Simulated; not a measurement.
**From PBE to G0W0: PtSe2 (layers cut from the bulk crystal)**

Aim: the quasiparticle gap of PtSe2 (layers cut from the bulk crystal), starting from PBE.

Program: an electronic-structure code. Level of theory: PBE, then G0W0 on it, plane waves, PAW. Results are calculated unless marked as measured.

Report form: the programs' logs are mostly left out.

### 1. The structure

The cell holds 3 atoms: 2 Se and 1 Pt. Its edges and angles: a = 3.724 Å, b = 3.724 Å, c = 32.300 Å, α = 90.0°, β = 90.0°, γ = 120.0°. It derives from PtSe2. Vacuum lies along c.

The start is a generated structure, not a measured one. At the settings of the band run the largest force is still 0.07 eV/Å. Spin-orbit coupling is left out unless a step names it. The default PAW set here is soft_2. Its files were made with PBE. The Coulomb interaction is cut off across the vacuum.

### 2. Relaxation

The structure is relaxed first.

This step: DFT, PBE-D3(BJ), plane waves, PAW.

input.yaml

```yaml
crystal:
  lattice:
    - [3.724, 0.0, 0.0]
    - [-1.862, 3.2250786037, 0.0]
    - [0.0, 0.0, 32.3]
  atoms:
    - { symbol: Se, position: [0.66666667, 0.33333333, 0.460820429] }
    - { symbol: Pt, position: [0.0, 0.0, 0.5] }
    - { symbol: Se, position: [0.33333333, 0.66666667, 0.539179571] }
  periodic: [true, true, false]
kpoints:
  mp_grid: { grid: [6, 6, 1] }
hamiltonian:
  xc: pbe
  dispersion: d3bj
scf:
  occupations: { method: fermi_dirac, width: 0.02 }
relax:
  f_tol: 0.01
  max_steps: 100
  cell: {}
```

The run is started by

```sh
dft run input.yaml --threads 3 --pin off --max-ram 92160MiB --backend cuda --events-out ev --progress --plain --runs-dir out --devices 1 --max-vram 13GiB
```

Run time: 15 s. Hardware: 1 × NVIDIA H100 80GB HBM3 (shared by 6 runs) with 3 threads of AMD EPYC 7R13 (Zen 3), shared host; peak memory 1 GiB.

The steps of the relaxation:

```tsv
step	energy less that of the first step (eV)	largest force component (eV/Å)	volume (Å³)
1	0.0000	0.5839	387.93
2	-0.0018	0.5469	383.09
3	-0.0292	0.0208	385.18
4	-0.0292	0.0001	384.95
5*	-0.0291	0.0002	384.95
```

Relaxation steps marked * repeat the geometry before them on a plane-wave basis chosen anew for their cell, so energy and pressure can jump there.

The run keeps the 12 symmetry operations that it works with, so distortions that break them were not tested.

```tsv
cell as run	before	after	change
a (Å)	3.724	3.710	-0.4 %
b (Å)	3.724	3.710	-0.4 %
```

The atoms that moved most (Å, along periodic axes as changes of fractional coordinates times the final cell, across vacuum about the mean position):

```tsv
atom	dx	dy	dz	length
Se3	0.000	0.000	0.057	0.057
Se1	0.000	0.000	-0.057	0.057
```

The relaxed structure:

```xyz
3
Lattice="3.7097 0.0000 0.0000 -1.8548 3.2127 0.0000 0.0000 0.0000 32.3000" Properties=species:S:1:pos:R:3
Se    1.8548    1.0709   14.8279
Pt    0.0000    0.0000   16.1500
Se    0.0000    2.1418   17.4721
```

The program's warnings for this run: band table not solved further.

### 3. Bands along the symmetry lines

Levels along a band path and on the mesh show where this functional puts the band edges.

This step: DFT, PBE, plane waves, PAW.

The cell differs from the one that the last finished run ended in (c 32.300 → 28.500 Å).

input.yaml

```yaml
crystal:
  lattice:
    - [3.7096730211, 0.0, 0.0]
    - [-1.8548365106, 3.212671076, 0.0]
    - [0.0, 0.0, 28.5]
  atoms:
    - { symbol: Se, position: [0.6666666667, 0.3333333333, 0.4536101987] }
    - { symbol: Pt, position: [0.0, 0.0, 0.5] }
    - { symbol: Se, position: [0.3333333333, 0.6666666667, 0.5463898013] }
  periodic: [true, true, false]
kpoints:
  mp_grid: { grid: [6, 6, 1] }
  band_path:
    path:
      - [0, 0, 0]
      - [0.5, 0, 0]
      - [0.3333333333333, 0.3333333333333, 0]
      - [0, 0, 0]
    npoints: 10
hamiltonian:
  xc: pbe
scf:
  occupations: { method: fermi_dirac, width: 0.02 }
  n_extra_bands: 5
output:
  eigenvalues: true
  forces: true
  stress: true
  write_density: true
  write_potential: true
  elf: true
  volumetric_format: npy
```

Elapsed: 8.6 s, on 1 × NVIDIA H100 80GB HBM3 (shared by 6 runs) with 3 threads; peak memory 1 GiB; 9.9 s of CPU time.

This step gave:

```yaml
filled_bands: 25
gap: 1.385 eV
valence_top_at: k = (0.033, 0.033, 0.000)
conduction_bottom_at: k = (0.250, 0.000, 0.000)
least_direct_gap: 1.579 eV
cell_height: 28.5 Å
thickness_between_outer_atoms: 2.644 Å
ionisation_potential_top_face: 5.665 eV
electron_affinity_top_face: 4.279 eV
```

Over mesh and path the gap is 1.385 eV, from k = (0.033, 0.033, 0.000) to k = (0.250, 0.000, 0.000). The least direct gap found is 1.579 eV, at k = (0.200, 0.000, 0.000). On the 6×6×1 mesh alone the same run gives 1.641 eV, so that mesh misses an edge of PBE: 1.641 − 1.385 = +0.256 eV. The program's warnings for this run: xc potential rough in thin density.

The electronic bands at the labelled points (eV, zero at the top of the highest nominally filled band):

```tsv
point	band 22	band 23	band 24	band 25	band 26	band 27	band 28	band 29
Γ	-1.29	-0.66	0.00	0.00	2.97	2.97	4.51	5.22
halfway	-2.25	-0.62	-0.35	-0.29	1.39	2.55	5.52	5.95
M	-2.31	-1.96	-1.80	-1.46	2.41	2.70	4.68	6.17
halfway	-2.36	-2.32	-1.24	-0.98	1.92	2.24	5.46	7.25
K	-2.53	-2.30	-0.98	-0.98	1.78	1.78	6.06	8.12
halfway	-2.27	-0.90	-0.71	-0.09	1.74	1.85	6.22	6.22
Γ	-1.29	-0.66	0.00	0.00	2.97	2.97	4.51	5.22
```

ELF in the ca plane at fractional y = 0.000, with atoms of Pt within 0.2 Å of it. It is the smooth field of the valence electrons, not physical close to the nuclei.

Ten even steps from '0' (0.00) to '9' (0.68), each cell a mean:
```
00000000000000000001358999642100000000000000
00000000000000000012345786443210000000000000
00000000000000001346654444566542100000000000
00000000000000024788875334788875310000000000
00000000000000136899985224789997420000000000
00000000000000135899985324789986410000000000
00000000000000013567775334677764200000000000
00000000000000000124444665444321000000000000
00000000000000000012347997532100000000000000
00000000000000000001369999742100000000000000
```
Columns run along c (16.0 Å, from fractional 0.20 to 0.76 of the cell), rows up along a (3.7 Å). Atoms in or near the plane, at fractional coordinates: Pt at (0.50, 0.00).

Valence density in the ca plane at fractional y = 0.000, with atoms of Pt within 0.2 Å of it. It is the smooth field of the valence electrons, not physical close to the nuclei.

Ten steps, logarithmic in the rise over the least value, from '0' (0 e/Å³) to '9' (11 e/Å³), each cell a mean:
```
00000000000000000001247998631000000000000000
00000000000000000001235776421100000000000000
00000000000000000011223444322100000000000000
00000000000000000012222222222210000000000000
00000000000000000122332222232210000000000000
00000000000000000112332222232210000000000000
00000000000000000012223333322110000000000000
00000000000000000011234665321100000000000000
00000000000000000001246897521000000000000000
00000000000000000001248999631000000000000000
```
Columns run along c (16.0 Å, from fractional 0.20 to 0.76 of the cell), rows up along a (3.7 Å). Atoms in or near the plane, at fractional coordinates: Pt at (0.50, 0.00).

### 4. The quasiparticle correction

G0W0 replaces the xc potential by a self-energy built once from the orbitals of the start. Levels are corrected in the window of bands that the input names, at points of the mesh.

This step: G0W0 on PBE, plane waves, PAW.

input.yaml, the sections that differ from step 3:

```yaml
kpoints:
  mp_grid: { grid: [6, 6, 1] }
scf:
  occupations: { method: fixed }
  convergence: { dr2_threshold: 1.0e-10 }
gw:
  n_empty_bands: 451
  ecut_chi: 70.0
  qp_bands: [v2, c2]
  qp_kpoints: band_edges
  screening: { model: contour_deformation }
# crystal, hamiltonian: as in step 3
# output: removed
```

Run time: 23 s. Hardware: 1 × NVIDIA H100 80GB HBM3 (shared by 6 runs) with 3 threads; peak memory 1.8 GiB; 37 s of CPU time.

This step gave:

| Item | Value |
| --- | --- |
| bands summed | 476 |
| plane waves in the screening matrix | 477 |
| q-points in the mesh | 36 |
| G0W0 gap over the corrected points | 2.470 eV |
| k of the valence top | 0, 0, 0 |
| k of the conduction bottom | 0, 0.1667, 0 |
| starting gap on the mesh | 1.641 eV |
| Z at the valence top | 0.7122 |
| Z at the conduction bottom | 0.7203 |
| least direct G0W0 gap over the corrected points | 2.541 eV |

Over 6 of 7 irreducible mesh points the G0W0 gap is 2.470 eV, from k = Γ to k = (0.000, 0.167, 0.000). The PBE gap of this run on the mesh is 1.641 eV. The two states that bound the G0W0 gap lie that far apart at the start, so the correction of the gap is 2.470 − 1.641 = +0.829 eV.

Labels follow the order of the start: v1 is the top filled band, c1 the lowest empty one; levels that stay degenerate share a row, the window can cut a multiplet, doubted levels are not marked in this list, bands outside the window were not corrected, and the list may be a part of the corrected levels. Levels before and after the correction, in eV, zero at the valence-band top of each column:

```tsv
	conduction bottom	valence top
Kohn-Sham	1.64	0.00
G0W0	2.47	0.00
```

```tsv
	level	occupation	energy (eV)
Kohn-Sham	Γ v2-v1	2	0.000
Kohn-Sham	Γ c1-c2	0	2.969
Kohn-Sham	(0 0.167 0) v2	2	-0.197
Kohn-Sham	(0 0.167 0) v1	2	-0.067
Kohn-Sham	(0 0.167 0) c1	0	1.641
Kohn-Sham	(0 0.167 0) c2	0	2.649
G0W0	Γ v2-v1	2	0.000
G0W0	Γ c1-c2	0	3.851
G0W0	(0 0.167 0) v2	2	-0.230
G0W0	(0 0.167 0) v1	2	-0.070
G0W0	(0 0.167 0) c1	0	2.470
G0W0	(0 0.167 0) c2	0	3.526
```

The parts of the quasiparticle energy for the two states that bound the G0W0 gap, in eV on the run's own scale (QP = start + Σx + Σc − Vxc, with Σc at the quasiparticle energy):

```tsv
edge	k	band	start	Σx	Σc	Vxc	Z	QP
valence top	Γ	24	−5.669	−17.660	1.284	−16.073	0.712	−5.970
conduction bottom	(0.000, 0.167, 0.000)	26	−4.028	−16.062	−2.482	−19.072	0.720	−3.500
```

### 5. Spin-orbit coupling in PBE

This run has two-component orbitals with spin-orbit coupling.

This step: DFT, PBE with spin-orbit coupling, plane waves, PAW.

input.yaml, the sections that differ from step 4:

```yaml
kpoints:
  mp_grid: { grid: [6, 6, 1] }
  band_path:
    path:
      - [0.0, 0.0, 0.0]
      - [0.5, 0.0, 0.0]
      - [0.3333333333, 0.3333333333, 0.0]
      - [0.0333333333, 0.0333333333, 0.0]
      - [0.25, 0.0, 0.0]
      - [0.2, 0.0, 0.0]
    npoints: 1
scf:
  occupations: { method: fixed }
  n_extra_bands: 10
magnetization:
  noncollinear: true
  spin_orbit: true
output:
  eigenvalues: true
  forces: true
  stress: true
# crystal, hamiltonian: as in step 4
# gw: removed
```

Elapsed: 7.8 s, on 1 × NVIDIA H100 80GB HBM3 (shared by 6 runs) with 3 threads; peak memory 1.1 GiB.

Numbers from this step:

| Item | Value |
| --- | --- |
| gap | 1.209 eV |
| valence top at | Γ |
| conduction bottom at | k = (0.250, 0.000, 0.000) |
| least direct gap | 1.432 eV |
| cell height | 28.5 Å |
| thickness between outer atoms | 2.644 Å |
| ionisation potential (top face) | 5.468 eV |
| electron affinity (top face) | 4.259 eV |

Over mesh and listed points the gap is 1.209 eV, from k = Γ to k = (0.250, 0.000, 0.000). The least direct gap found is 1.432 eV, at k = (0.200, 0.000, 0.000). On the 6×6×1 mesh alone the same run gives 1.448 eV, so that mesh misses an edge of PBE+SOC: 1.448 − 1.209 = +0.239 eV. PBE+SOC against PBE: 1.209 − 1.385 = −0.176 eV. Mesh, set of files and cutoff are the same, but the valence top lies at another k point, so this need not be the shift of one pair of states. The spin-orbit run sees mesh and listed points alone, so its gap is an upper bound: the coupling can move an edge off these points, and the change over the zone, its sign included where it is small, is not known.

### 6. The runs together

Each gap is the least one over the points named; times are wall times on shared hosts, not benchmarks. A G0W0 time includes the run's own self-consistent start. Runs with listed points see these and the mesh alone, so an edge that moves elsewhere is missed. Rows marked * are further runs, not shown as steps, whose inputs differ from the G0W0 step on the same start in the columns given; solver thresholds can differ too.

```tsv
level	mesh	files, cutoff	bands summed, screening	points	gap (eV)	valence top	conduction bottom	least direct gap (eV)	time
PBE	6×6×1	soft_2 PAW, 420 eV	-	mesh and path	1.385	(0.033, 0.033, 0.000)	(0.250, 0.000, 0.000)	1.579	8.6 s
PBE+SOC	6×6×1	soft_2 PAW, 420 eV	-	mesh and listed points	1.209	Γ	(0.250, 0.000, 0.000)	1.432	7.8 s
G0W0@PBE*	6×6×1	soft_2 PAW, 420 eV	205, 38 eV	6 of 7 irreducible mesh points	2.390	Γ	(0.000, 0.167, 0.000)	2.473	14 s
G0W0@PBE	6×6×1	soft_2 PAW, 420 eV	476, 70 eV	6 of 7 irreducible mesh points	2.470	Γ	(0.000, 0.167, 0.000)	2.541	23 s
```

### 7. Results

```
PBE gap over mesh and path                       : 1.385 eV, from k = (0.033, 0.033, 0.000) to k = (0.250, 0.000, 0.000)
G0W0@PBE gap over 6 of 7 irreducible mesh points : 2.470 eV, from k = Γ to k = (0.000, 0.167, 0.000)
PBE+SOC gap over mesh and listed points          : 1.209 eV
GW settings                                      : 6×6×1 mesh, 451 empty bands, screening to 70 eV
known limits                                     : finite bands, screening cutoff and k mesh; no spin-orbit coupling in G0W0; no spin polarisation; screening cutoff under 40 eV in some runs
```

What this shows: Over 6 of 7 irreducible mesh points the G0W0 gap is 2.470 eV, from k = Γ to k = (0.000, 0.167, 0.000). The PBE gap of this run on the mesh is 1.641 eV. The two states that bound the G0W0 gap lie that far apart at the start, so the correction of the gap is 2.470 − 1.641 = +0.829 eV. The valence state moves by −5.970 − (−5.669) = −0.301 eV and the conduction state by −3.500 − (−4.028) = +0.528 eV, on the run's own scale; with 205 bands the edge states move by +0.022 and +0.771 eV, so the split between the edges depends on the bands and cutoff. Over mesh and path, PBE puts the valence top at k = (0.033, 0.033, 0.000) and conduction bottom at k = (0.250, 0.000, 0.000), where no G0W0 correction was computed. The G0W0 gap over the whole zone is therefore not known from this run; at its settings it can only be equal to or under the 2.470 eV found, and no correction is carried over from another point. For the start itself the gap is 1.385 eV over mesh and path and 1.641 eV on the mesh of the G0W0 run. From 205 bands and 38 eV to 476 bands and 70 eV the gap moves by 2.470 − 2.390 = +0.080 eV; bands and screening cutoff rise together, so their parts are not told apart. Two runs can't test a law of convergence, so the limit is not known. PBE+SOC against PBE: 1.209 − 1.385 = −0.176 eV. Mesh, set of files and cutoff are the same, but the valence top lies at another k point, so this need not be the shift of one pair of states. The spin-orbit run sees mesh and listed points alone, so its gap is an upper bound: the coupling can move an edge off these points, and the change over the zone, its sign included where it is small, is not known. What spin-orbit coupling does to the G0W0 levels was not computed, so no sum with the G0W0 gap is formed. The G0W0 runs are scalar-relativistic. The runs have no spin polarisation, and the cell holds Pt; whether a magnetic state lies lower is not shown here. Where d states form a band edge, one-shot GW is known to depend on its start; the orbital character of the edges was not analysed here. No pair of G0W0 runs that differ in the mesh alone is shown (6×6×1 is a supercell whose nearest images lie 22 Å apart), so the error from the mesh is not known here. G0W0 is shown with one set of atomic data (soft_2 PAW), so the error from the files is not known here. A screening cutoff under 40 eV is crude: G0W0@PBE with 205 bands at 38 eV.

[Paths, hosts, dates, memory and timing lines, banners, echoed tables and standing remarks are left out of the program output.]

[Logs are printed without paths, hosts, clocks, repeated set-up lines and the standing remarks that a program may print on its own settings, such as how far it seeks lower states.]

[Runs of the session that timed out or met a known fault of the program may be left out.]

[Cells called generated may have been cut or substituted from an entry of the Crystallography Open Database or the Materials Project.]

[Hosts, paths, dates, database ids (printed as entryN), source tags and the programs' standing remarks are cut or masked in the printed files.]
